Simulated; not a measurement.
# Charge state −1 of Br_O in SrO (Fm-3m), part 2 of 2

Wanted: the geometry of Br_O at charge −1 in SrO (Fm-3m), and the states that it brings. We take a cell of 54 host atoms with 1 O taken out and 1 Br put in.

Plane-wave PAW DFT, r2SCAN; relaxation and single points of a defect supercell at fixed charge in a uniform background.

So far: Set-up; Relaxation, r2SCAN.

**3. Single point on the relaxed structure**

Level of this step: plane-wave PAW DFT, r2SCAN; single point of a charged defect supercell on the structure relaxed with r2SCAN; PAW set soft_1.

Defect states can disperse in a cell of this size, so the energy is taken again at a 2×2×2 shifted mesh, on the relaxed structure. This run also reports how far each state near the gap is spread, and the spin density at the nuclei.

The sampling is now a 2×2×2 shifted mesh.

Contents of qm1_M2.point/input.yaml:

```yaml
crystal:
  checkpoint: "../qm1_M2.relax.run"
  host: checkpoint
total_charge: -1
basis:
  ecutwfc: 500
  xc_grid: 2
hamiltonian:
  xc: r2scan
  pseudopotentials: { kind: paw, paw: { folder: soft_1 } }
kpoints:
  mp_grid: { grid: [2, 2, 2], shift: [0.5, 0.5, 0.5] }
magnetization:
  spin_polarized: true
  initial_magnetization: 2
  spin_locking: { lock_magnetization: hard }
scf:
  occupations: { method: fermi_dirac, width: 0.01 }
  max_iter: 80
output:
  forces: true
  eigenvalues: true
  charged_corrections:
    epsilon: 3.86
    static_epsilon: 21.43
    defect_position: [0.666667, 0.666667, 0.333333]
  eigenstates: { localisation: true }
  populations: true
  efg: {}
  band_densities: [{ bands: [v1, v1] }, { bands: [c1, c1] }]
  write_density: true
  write_potential: true
  volumetric_format: npy
  elf: true
checkpoint:
  read: "../qm1_M2.relax.run"
  write: "../qm1_M2.point.run"
  compress: false
  write_wavefunctions: false
  write_every: 100000
```

Started as:

```console
dft run input.yaml --threads 4 --pin off --max-ram 15073MiB --backend cpu --events-out ev --progress --plain --runs-dir out
```

Numbers of over 12 decimals in the logs are rounded to 6 here.

Output:

```text
[...]
crystal.checkpoint: the structure is that of <dir>, a `relax` run, at its step 6: its result, under r2scan at a charge of -1 e; 54 atoms read, 0 with a starting moment; crystal.structure_sha256 for this input is
Sr: output.efg is read without spin–orbit coupling, which moves field gradients at and beside such atoms by some per cent and up to a factor of two; PAW files take it under magnetization.noncollinear and magnetization.spin_orbit
[...]
Crystal: 54 atoms, lattice volume = 927.516 Å³
Basis set: ecut = 500 eV, 23505 PW (Γ), exchange–correlation on 160×160×160 points (8 copies of the dense FFT grid, shifted against one another)
Bands: 272, of which v1, the nominal top of the filled ones, is band 217 counted from 1 (216 counted from 0)
Symmetry: 1 space group operations
[...]
k-points: 4 of 8 (time reversal used)
[...]
Stability of the state it starts from, as read at its close in the collinear treatment: not read, because the mixer in use, unlike msr1, does not test its closes by its own steps (another_mixer); its run was given moments
Starting moments: Σ|m| = 2 μB on 54 of 54 sites; this step starts from the density that it was given
[...]
SCF iter  10: F=-113640.668220 eV  HF=-113640.668220 eV  |F-HF|=3.46e-9  |Δ(HF+E_count)|=   2.47e-8  Δρ=7.88e-7 (↑7.85e-7 ↓7.88e-7)  dr2=1.08e-8  dr2_τ=3.02e-10  dr2_m=5.32e-11  M=2.000 μB ∫|m|=2.236 μB  ethr=6.54e-12  ⟨swp⟩=9.0  Hψ=13436  notcnv=0
SCF 1 converged in 10 iterations: F = -113640.668220 eV  dr2 = 1.08e-8
[...]
this state was not tested for a lower state beside it, because the mixer in use, unlike msr1, does not test its closes by its own steps (another_mixer; see scf.mixing.algorithm and scf.lower_state_search)
SCF converged after 10 iterations
Magnetization: 2.0000 μB (218.0000 up, 216.0000 down)
Absolute magnetization: 2.2242 μB (∫|ρ↑−ρ↓|, with the PAW one-centre terms)
[...]
Per-site moments (μB) at R_I (Å): [(0.018910, 1.058933), (-0.00196632, 0.983558), (0.018916, 1.058969), [... 51 left out ...]
Free energy (F): -113640.668220 eV
[...]
Internal energy: -113640.659880 eV  (E = F + TS)
E sigma→0 (E₀):  -113640.664050 eV
Entropy (-TS):   -0.008340 eV (-0.154 meV/atom)
Fermi energy:    11.949251 (↑ 12.234402, ↓ 9.635075) eV
[...]
--- Forces (eV/Å), atoms counted from 1 ---
  atom   1  Sr    -0.02998041    -0.02961098     0.05923562
  atom   2  O      0.01152474     0.00975585    -0.02481830
  [... 24 atoms left out ...]
  atom  27  Sr    -0.03658373    -0.04114381     0.07211511
  [... 3 atoms left out ...]
  atom  31  Sr    -0.03883930     0.07071364    -0.04267004
  [... 1 atom left out ...]
  atom  33  Sr    -0.07452612     0.03970325     0.03866545
  atom  34  O      0.06441436    -0.02708468    -0.02683946
  [... 8 atoms left out ...]
  atom  43  Sr     0.07463487    -0.03930390    -0.03702104
  [... 1 atom left out ...]
  atom  45  Sr     0.03911330    -0.07128715     0.04064746
  atom  46  O     -0.02753566     0.06569768    -0.02778979
  [... 2 atoms left out ...]
  atom  49  Sr     0.03785094     0.04196798    -0.07012708
  atom  50  O     -0.02629423    -0.02724116     0.06603090
  [... 1 atom left out ...]
  atom  52  Br     0.00031105     0.00134084    -0.00120204
  [... 2 atoms left out ...]
  max |Σ_I F_I| component: 7.08e-3 eV/Å
--- PAW observables at the nuclei: V_zz in 10²¹ V/m², potentials from the cell's mean, atoms counted from 1 ---
  [... 52 lines on atoms farther from the defect left out ...]
  atom  27  Sr V_zz =    -1.744128   η = 0.1191   by run symmetry: allowed
            electrostatic potential = -5511.486790 V   contact ρ = 414136.048078 e/Å³   contact ρ_s (e/Å³): all electrons -0.177486, valence -0.195503
  [... 6 lines on atoms farther from the defect left out ...]
  atom  31  Sr V_zz =    -1.749751   η = 0.1229   by run symmetry: allowed
[...]
atom  33  Sr V_zz =    -1.729352   η = 0.1201   by run symmetry: allowed
[...]
atom  34  O  V_zz =    -0.281696   η = 0.6837   by run symmetry: allowed
[...]
atom  43  Sr V_zz =    -1.741922   η = 0.1194   by run symmetry: allowed
[...]
atom  45  Sr V_zz =    -1.729134   η = 0.1265   by run symmetry: allowed
[...]
atom  46  O  V_zz =    -0.264141   η = 0.7221   by run symmetry: allowed
[...]
atom  49  Sr V_zz =    -1.737021   η = 0.1207   by run symmetry: allowed
[...]
atom  50  O  V_zz =    -0.269344   η = 0.7132   by run symmetry: allowed
[...]
atom  52  Br V_zz =    -0.269872   η = 0.0391   by run symmetry: allowed
[...]
--- Charged-cell corrections in eV (Makov–Payne, q = -1.000 e, ε = 3.860 of the electrons, 21.430 with the ions) ---
[...]
E_corr1          = +0.552417  (monopole, q²α_M/2εL)
  F Makov-Payne    = n/a  (the rows are of the electrons' constant alone; dft place-levels tells what screens the charge)
[...]
--- Band table (eV; the first three rows and the last of 8) ---
[...]
[... further k-points left out ...]
--- Löwdin populations: 54 sites ---
  site symbol       q [e]    m [muB]
     0     Sr      8.3296     0.0019
     1      O      7.3826    -0.0036
  [... 24 atoms left out ...]
    26     Sr      8.3297     0.0021
  [... 3 atoms left out ...]
    30     Sr      8.3297     0.0021
  [... 1 atom left out ...]
    32     Sr      8.3297     0.0021
    33      O      7.3722    -0.0035
  [... 8 atoms left out ...]
    42     Sr      8.3297     0.0021
  [... 1 atom left out ...]
    44     Sr      8.3297     0.0021
    45      O      7.3723    -0.0035
  [... 2 atoms left out ...]
    48     Sr      8.3297     0.0021
    49      O      7.3723    -0.0035
  [... 1 atom left out ...]
    51     Br      7.6217    -0.0035
  [... 2 atoms left out ...]
  spilling = 0.022359 (of n_electrons = 434.000000)
--- Band densities, each state counted as filled ---
  window                                       electrons  max residual (eV)  cut levels
  bands: [v1, v1]                    1.000000 + 1.000000             2.6e-4           2
  bands: [c1, c1]                    1.000000 + 1.000000             2.3e-4           2
```

Elapsed: 5 min, on 4 threads of Arm Neoverse V2, shared host; peak memory 6.4 GiB; 18 min of CPU time.

Under r2SCAN at a 2×2×2 shifted mesh the largest force component on this structure is 0.07 eV/Å.

From eigenstates.tsv, first k-point; energies on the run's zero. The participation number counts the atoms that a state is spread over, of 54; bands count from 0.

| spin | band | energy (eV) | occupation | participation | largest share on | share |
| --- | --- | --- | --- | --- | --- | --- |
| down | 210 | 7.517 | 1.00 | 19.5 | O26 | 0.09 |
| down | 211 | 7.521 | 1.00 | 19.6 | O42 | 0.08 |
| down | 212 | 7.537 | 1.00 | 18.1 | O6 | 0.10 |
| down | 213 | 7.538 | 1.00 | 18.0 | O6 | 0.10 |
| down | 214 | 7.609 | 1.00 | 19.7 | O26 | 0.08 |
| down | 215 | 7.610 | 1.00 | 19.7 | O26 | 0.08 |
| down | 216 | 11.871 | 0.00 | 48.7 | Sr31 | 0.03 |
| down | 217 | 11.871 | 0.00 | 48.7 | Sr33 | 0.03 |
| down | 218 | 11.977 | 0.00 | 46.6 | Br52 | 0.04 |
| down | 219 | 12.331 | 0.00 | 47.4 | Br52 | 0.03 |
| down | 220 | 12.331 | 0.00 | 47.4 | Br52 | 0.03 |
| up | 215 | 7.611 | 1.00 | 19.7 | O26 | 0.08 |
| up | 216 | 11.774 | 1.00 | 48.5 | Sr31 | 0.03 |
| up | 217 | 11.775 | 1.00 | 48.5 | Sr43 | 0.03 |
| up | 218 | 11.890 | 1.00 | 45.9 | Br52 | 0.05 |
| up | 219 | 12.235 | 0.50 | 47.3 | Br52 | 0.03 |
| up | 220 | 12.235 | 0.49 | 47.3 | Br52 | 0.03 |
| up | 221 | 12.490 | 0.00 | 47.4 | Sr19 | 0.03 |
| up | 222 | 12.583 | 0.00 | 53.5 | O6 | 0.02 |
| up | 223 | 12.866 | 0.00 | 49.9 | Sr37 | 0.03 |
| up | 224 | 12.867 | 0.00 | 49.9 | Sr13 | 0.03 |
| up | 225 | 12.955 | 0.00 | 49.9 | Br52 | 0.03 |

Löwdin populations of the atoms near the centre, and their excess over far atoms of the same element, which can also hold differences between inequivalent host sites (the log counts sites from 0):

| atom | distance from the centre (Å) | electrons | excess |
| --- | --- | --- | --- |
| Br52 | 0.01 | 7.622 | - |
| Sr31 | 2.83 | 8.330 | 0.001 |
| Sr27 | 2.83 | 8.330 | 0.001 |
| Sr43 | 2.83 | 8.330 | 0.001 |
| Sr49 | 2.84 | 8.330 | 0.001 |
| Sr33 | 2.84 | 8.330 | 0.001 |
| Sr45 | 2.84 | 8.330 | 0.001 |
| O34 | 3.64 | 7.372 | -0.005 |

The atoms' spheres hold 0.47 of the 2 μB, none over 0.02 μB.

Isotropic hyperfine couplings from the contact spin densities (Fermi contact term with core polarisation, no dipolar part), the largest:

| atom | isotope | distance from the centre (Å) | contact spin density (e/Å³) | A (MHz) |
| --- | --- | --- | --- | --- |
| Br52 | 79Br | 0.01 | -0.359 | -29.9 |
| Sr45 | 87Sr | 2.84 | -0.178 | 2.6 |
| Sr31 | 87Sr | 2.83 | -0.178 | 2.6 |
| Sr49 | 87Sr | 2.84 | -0.178 | 2.6 |
| Sr27 | 87Sr | 2.83 | -0.177 | 2.6 |
| Sr33 | 87Sr | 2.84 | -0.177 | 2.6 |
| Sr43 | 87Sr | 2.83 | -0.177 | 2.6 |
| Sr21 | 87Sr | 5.76 | -0.142 | 2.0 |
| Sr37 | 87Sr | 5.76 | -0.142 | 2.0 |
| Sr9 | 87Sr | 5.76 | -0.142 | 2.0 |

Electrostatic potential energy in the ac plane at fractional y = 0.667, through the centre, with atoms of O and Br within 0.45 Å of it. With pseudopotentials it is smooth inside the atoms' cores, unlike the true potential.

Ten even steps from '0' (-31 eV) to '9' (13 eV), each cell a mean:
```
1169999995114999999720289999984
7689999999867999999987799999999
9999999999999999999999999999999
9999999999999999999999999999999
9999999999999999999999999999999
9999999999999999999999999999999
5999999973479999998436999999953
0389999971017999998300599999940
1169999995114999999720289999984
7689999999868999999997799999999
9999999999999999999999999999999
9999999999999999999999999999999
9999999999999999998999999999999
9999999999999999986568999999999
5899999973479999972001689999953
0389999971017999983000168999950
0169999995114999997200038999984
7789999999867999999852148999999
9999999999999999999998788999999
9999999999999999999999999999999
9999999999999999999999999999999
9999999999999999999999999999999
5899999973479999998436999999953
0389999971017999998200599999940
```
Columns run along a (10.9 Å; values clipped at the 3rd and 97th percentile), rows up along c (10.9 Å). Atoms in or near the plane, at fractional coordinates: O at (0.00, 0.00), O at (0.00, 0.33), O at (0.00, 0.67), O at (0.33, 0.00), O at (0.33, 0.33), O at (0.33, 0.67), O at (0.67, 0.00), Br at (0.67, 0.33), O at (0.67, 0.67).

Valence density in the ac plane at fractional y = 0.667, through the centre, with atoms of O and Br within 0.45 Å of it. It is the smooth field of the valence electrons, not physical close to the nuclei.

Values in e/Å³, 13 rows by 16 columns, each cell a mean:
```
3.2 0.9 0.1 0.1 0.5 3.0 1.6 0.2 0.1 0.2 2.1 2.5 0.4 0.1 0.1 1.1
0.2 0.2 0.1 0.1 0.1 0.2 0.2 0.1 0.1 0.1 0.1 0.2 0.1 0.1 0.1 0.1
0.1 0.1 0.1 0.1 0.2 0.1 0.1 0.1 0.1 0.2 0.2 0.1 0.1 0.1 0.1 0.2
1.6 0.2 0.1 0.2 1.6 2.4 0.4 0.1 0.1 0.8 2.7 0.9 0.1 0.1 0.4 2.3
4.7 0.9 0.1 0.1 1.1 4.9 1.8 0.2 0.1 0.5 3.9 3.4 0.4 0.1 0.2 2.4
0.5 0.4 0.1 0.1 0.1 0.4 0.5 0.1 0.1 0.1 0.3 0.6 0.2 0.1 0.1 0.2
0.1 0.1 0.1 0.1 0.1 0.1 0.1 0.1 0.1 0.2 0.1 0.1 0.1 0.1 0.1 0.1
0.6 0.1 0.1 0.2 0.9 0.9 0.2 0.1 0.2 0.8 0.9 0.5 0.1 0.1 0.3 1.2
4.8 0.7 0.1 0.1 1.8 5.7 1.5 0.1 0.1 0.8 0.5 0.8 0.4 0.1 0.3 3.4
1.4 0.6 0.1 0.1 0.2 1.3 1.0 0.2 0.1 0.2 0.7 1.0 0.6 0.1 0.1 0.4
0.1 0.1 0.1 0.1 0.1 0.1 0.1 0.1 0.1 0.1 0.1 0.2 0.2 0.1 0.1 0.1
0.2 0.1 0.1 0.1 0.4 0.3 0.1 0.1 0.1 0.3 0.4 0.1 0.1 0.1 0.2 0.4
3.4 0.4 0.1 0.2 2.0 4.5 0.9 0.1 0.1 1.0 4.5 1.9 0.2 0.1 0.4 3.3
```
Columns run along a (10.9 Å), rows up along c (10.9 Å). Atoms in or near the plane, at fractional coordinates: O at (0.00, 0.00), O at (0.00, 0.33), O at (0.00, 0.67), O at (0.33, 0.00), O at (0.33, 0.33), O at (0.33, 0.67), O at (0.67, 0.00), Br at (0.67, 0.33), O at (0.67, 0.67).

ELF in the ac plane at fractional y = 0.667, through the centre, with atoms of O and Br within 0.45 Å of it. It is the smooth field of the valence electrons, not physical close to the nuclei.

Ten even steps from '_' (0.03) to '@' (0.87), each cell a mean:
```
**%%@@##::____::##@@####@@%%--____..**%%%%##@@%%++..____==%%%%
%%@@%%##::______::**%%@@@@##--______..++##%%@@%%++..______--##
==++++==..________..--++++==::__________::==++++--__________..
______________________________________________________________
______________::::::..____________..::::..____________..::::::
**::________::**####**==..______..==######++..________--**####
@@##==______::##@@@@%%%%++..____..++%%@@%%%%##::______==%%@@%%
++%%%%==____..**@@##++##@@**..____==%%%%++**@@##--____--##@@**
**%%@@##::____::##%%####@@%%--____..**%%%%##%%%%++..____==%%%%
%%@@%%##::______::**%%@@@@##==______..++%%@@@@%%++..______--##
==++++==..________..--++++++::__________::++**++--__________..
________________________....______......____....______________
______________..::::..__________--**##**++::__________..::::::
**::________::++####**==..____..++%%@@@@@@%%++..______==**####
%%%%==______::##@@@@%%%%**..__..++@@@@##**%%@@##::____++%%@@%%
++%%%%==____..**@@##++##%%**..__--%%@@++__..%%@@##..__--##@@**
##%%@@**::____::##%%####@@%%--__..++@@@@==..**@@@@==__..==%%%%
%%@@%%**::______::**%%@@@@%%==..____++%%@@@@@@@@@@++..____--##
==++++==..________..--++++==::________--**%%@@@@##==________..
________________________________________..::====--..__________
______________::::::..____________..::::..____________..::::::
**::________::**####**==..______..++##%%##++::________==##%%##
%%##==______::##@@@@%%%%++..____..**@@@@%%%%##--______==%%@@%%
++%%%%==____..**@@##++##%%++..____==%%%%++**@@##::____--##@@**
```
Columns run along a (10.9 Å), rows up along c (10.9 Å). Atoms in or near the plane, at fractional coordinates: O at (0.00, 0.00), O at (0.00, 0.33), O at (0.00, 0.67), O at (0.33, 0.00), O at (0.33, 0.33), O at (0.33, 0.67), O at (0.67, 0.00), Br at (0.67, 0.33), O at (0.67, 0.67).

From the caveats of place-levels on the r2SCAN run of this state at a 2×2×2 shifted mesh, each cut to its opening words:

- charge −1 (2 μB): how wide its charge is, is not read beside other atoms or cores, and a band state would take no correction
- charge −1 (2 μB): its alignment with the host at atomic sites is doubtful: the cell is too small to show whether the defect's potential has decayed: take a larger one
- charge −1 (2 μB): its moments are held at its close (magnetization.spin_locking), by a field of 0.285 eV a Bohr magneton, and its energy and levels are of the state that this [...]
- charge −1 (2 μB): flagged: stability check not made

**4. Outcome**

```
charge                                                                 : −1
total moment                                                           : 2.00 μB, locked in the input
energy over the lowest state of this charge, uncorrected               : 0.34 eV
energy gained in the first finished relaxation of this state as set up : 3.05 eV, from the randomly displaced start
largest displacement from the ideal sites                              : 0.25 Å
neighbours of Br52                                                     : Sr 2.83, Sr 2.83, Sr 2.83, Sr 2.83, Sr 2.83, Sr 2.83 Å
move of Br52 off its site                                              : 0.00 Å
states at the filling edge                                             : filled in part
```

In words: At charge −1 the cell relaxes by 3.05 eV from its start (a figure that depends in part on that start) in its first finished relaxation; after the last one (r2SCAN) atoms stand up to 0.25 Å from the ideal sites. place-levels (r2SCAN) holds charge −1 at 0 μB (lowest) and 2 μB (0.35 eV over the lowest), and puts (0/−1) at 3.86 eV (with band filling) above the valence top, with a gap of 3.80 eV. Another run of this charge, with another spin or start, lies 0.34 eV lower under r2SCAN at a 2×2×2 shifted mesh, so this is not the ground state. The energy fell by 3.047 eV from the randomly displaced start; against the sites as typed, Sr33 ends farthest off, by 0.25 Å, once the mean shift is taken out. Under r2SCAN at a 2×2×2 shifted mesh, some levels at the filling edge are filled in part, under a smearing of 0.01 eV. Under r2SCAN the spin or a carrier reads as spread out; as far as it is, those hyperfine couplings shrink as the cell grows and aren't those of a centre alone. Limits: r2SCAN makes the gap too small and tends to spread out bound carriers.

[Logs are printed without paths, hosts, clocks, repeated set-up lines and the standing remarks that a program may print on its own settings, such as how far it seeks lower states.]

[Hosts, paths, dates, database ids (printed as entryN), source tags and the programs' standing remarks are cut or masked in the printed files.]

[A defect's name tells the site on which it was built; relaxed atoms can leave that site.]

[For some hosts the program warned that the k-mesh of the response run may be too coarse for force constants and the static dielectric constant; such warnings are not shown here.]
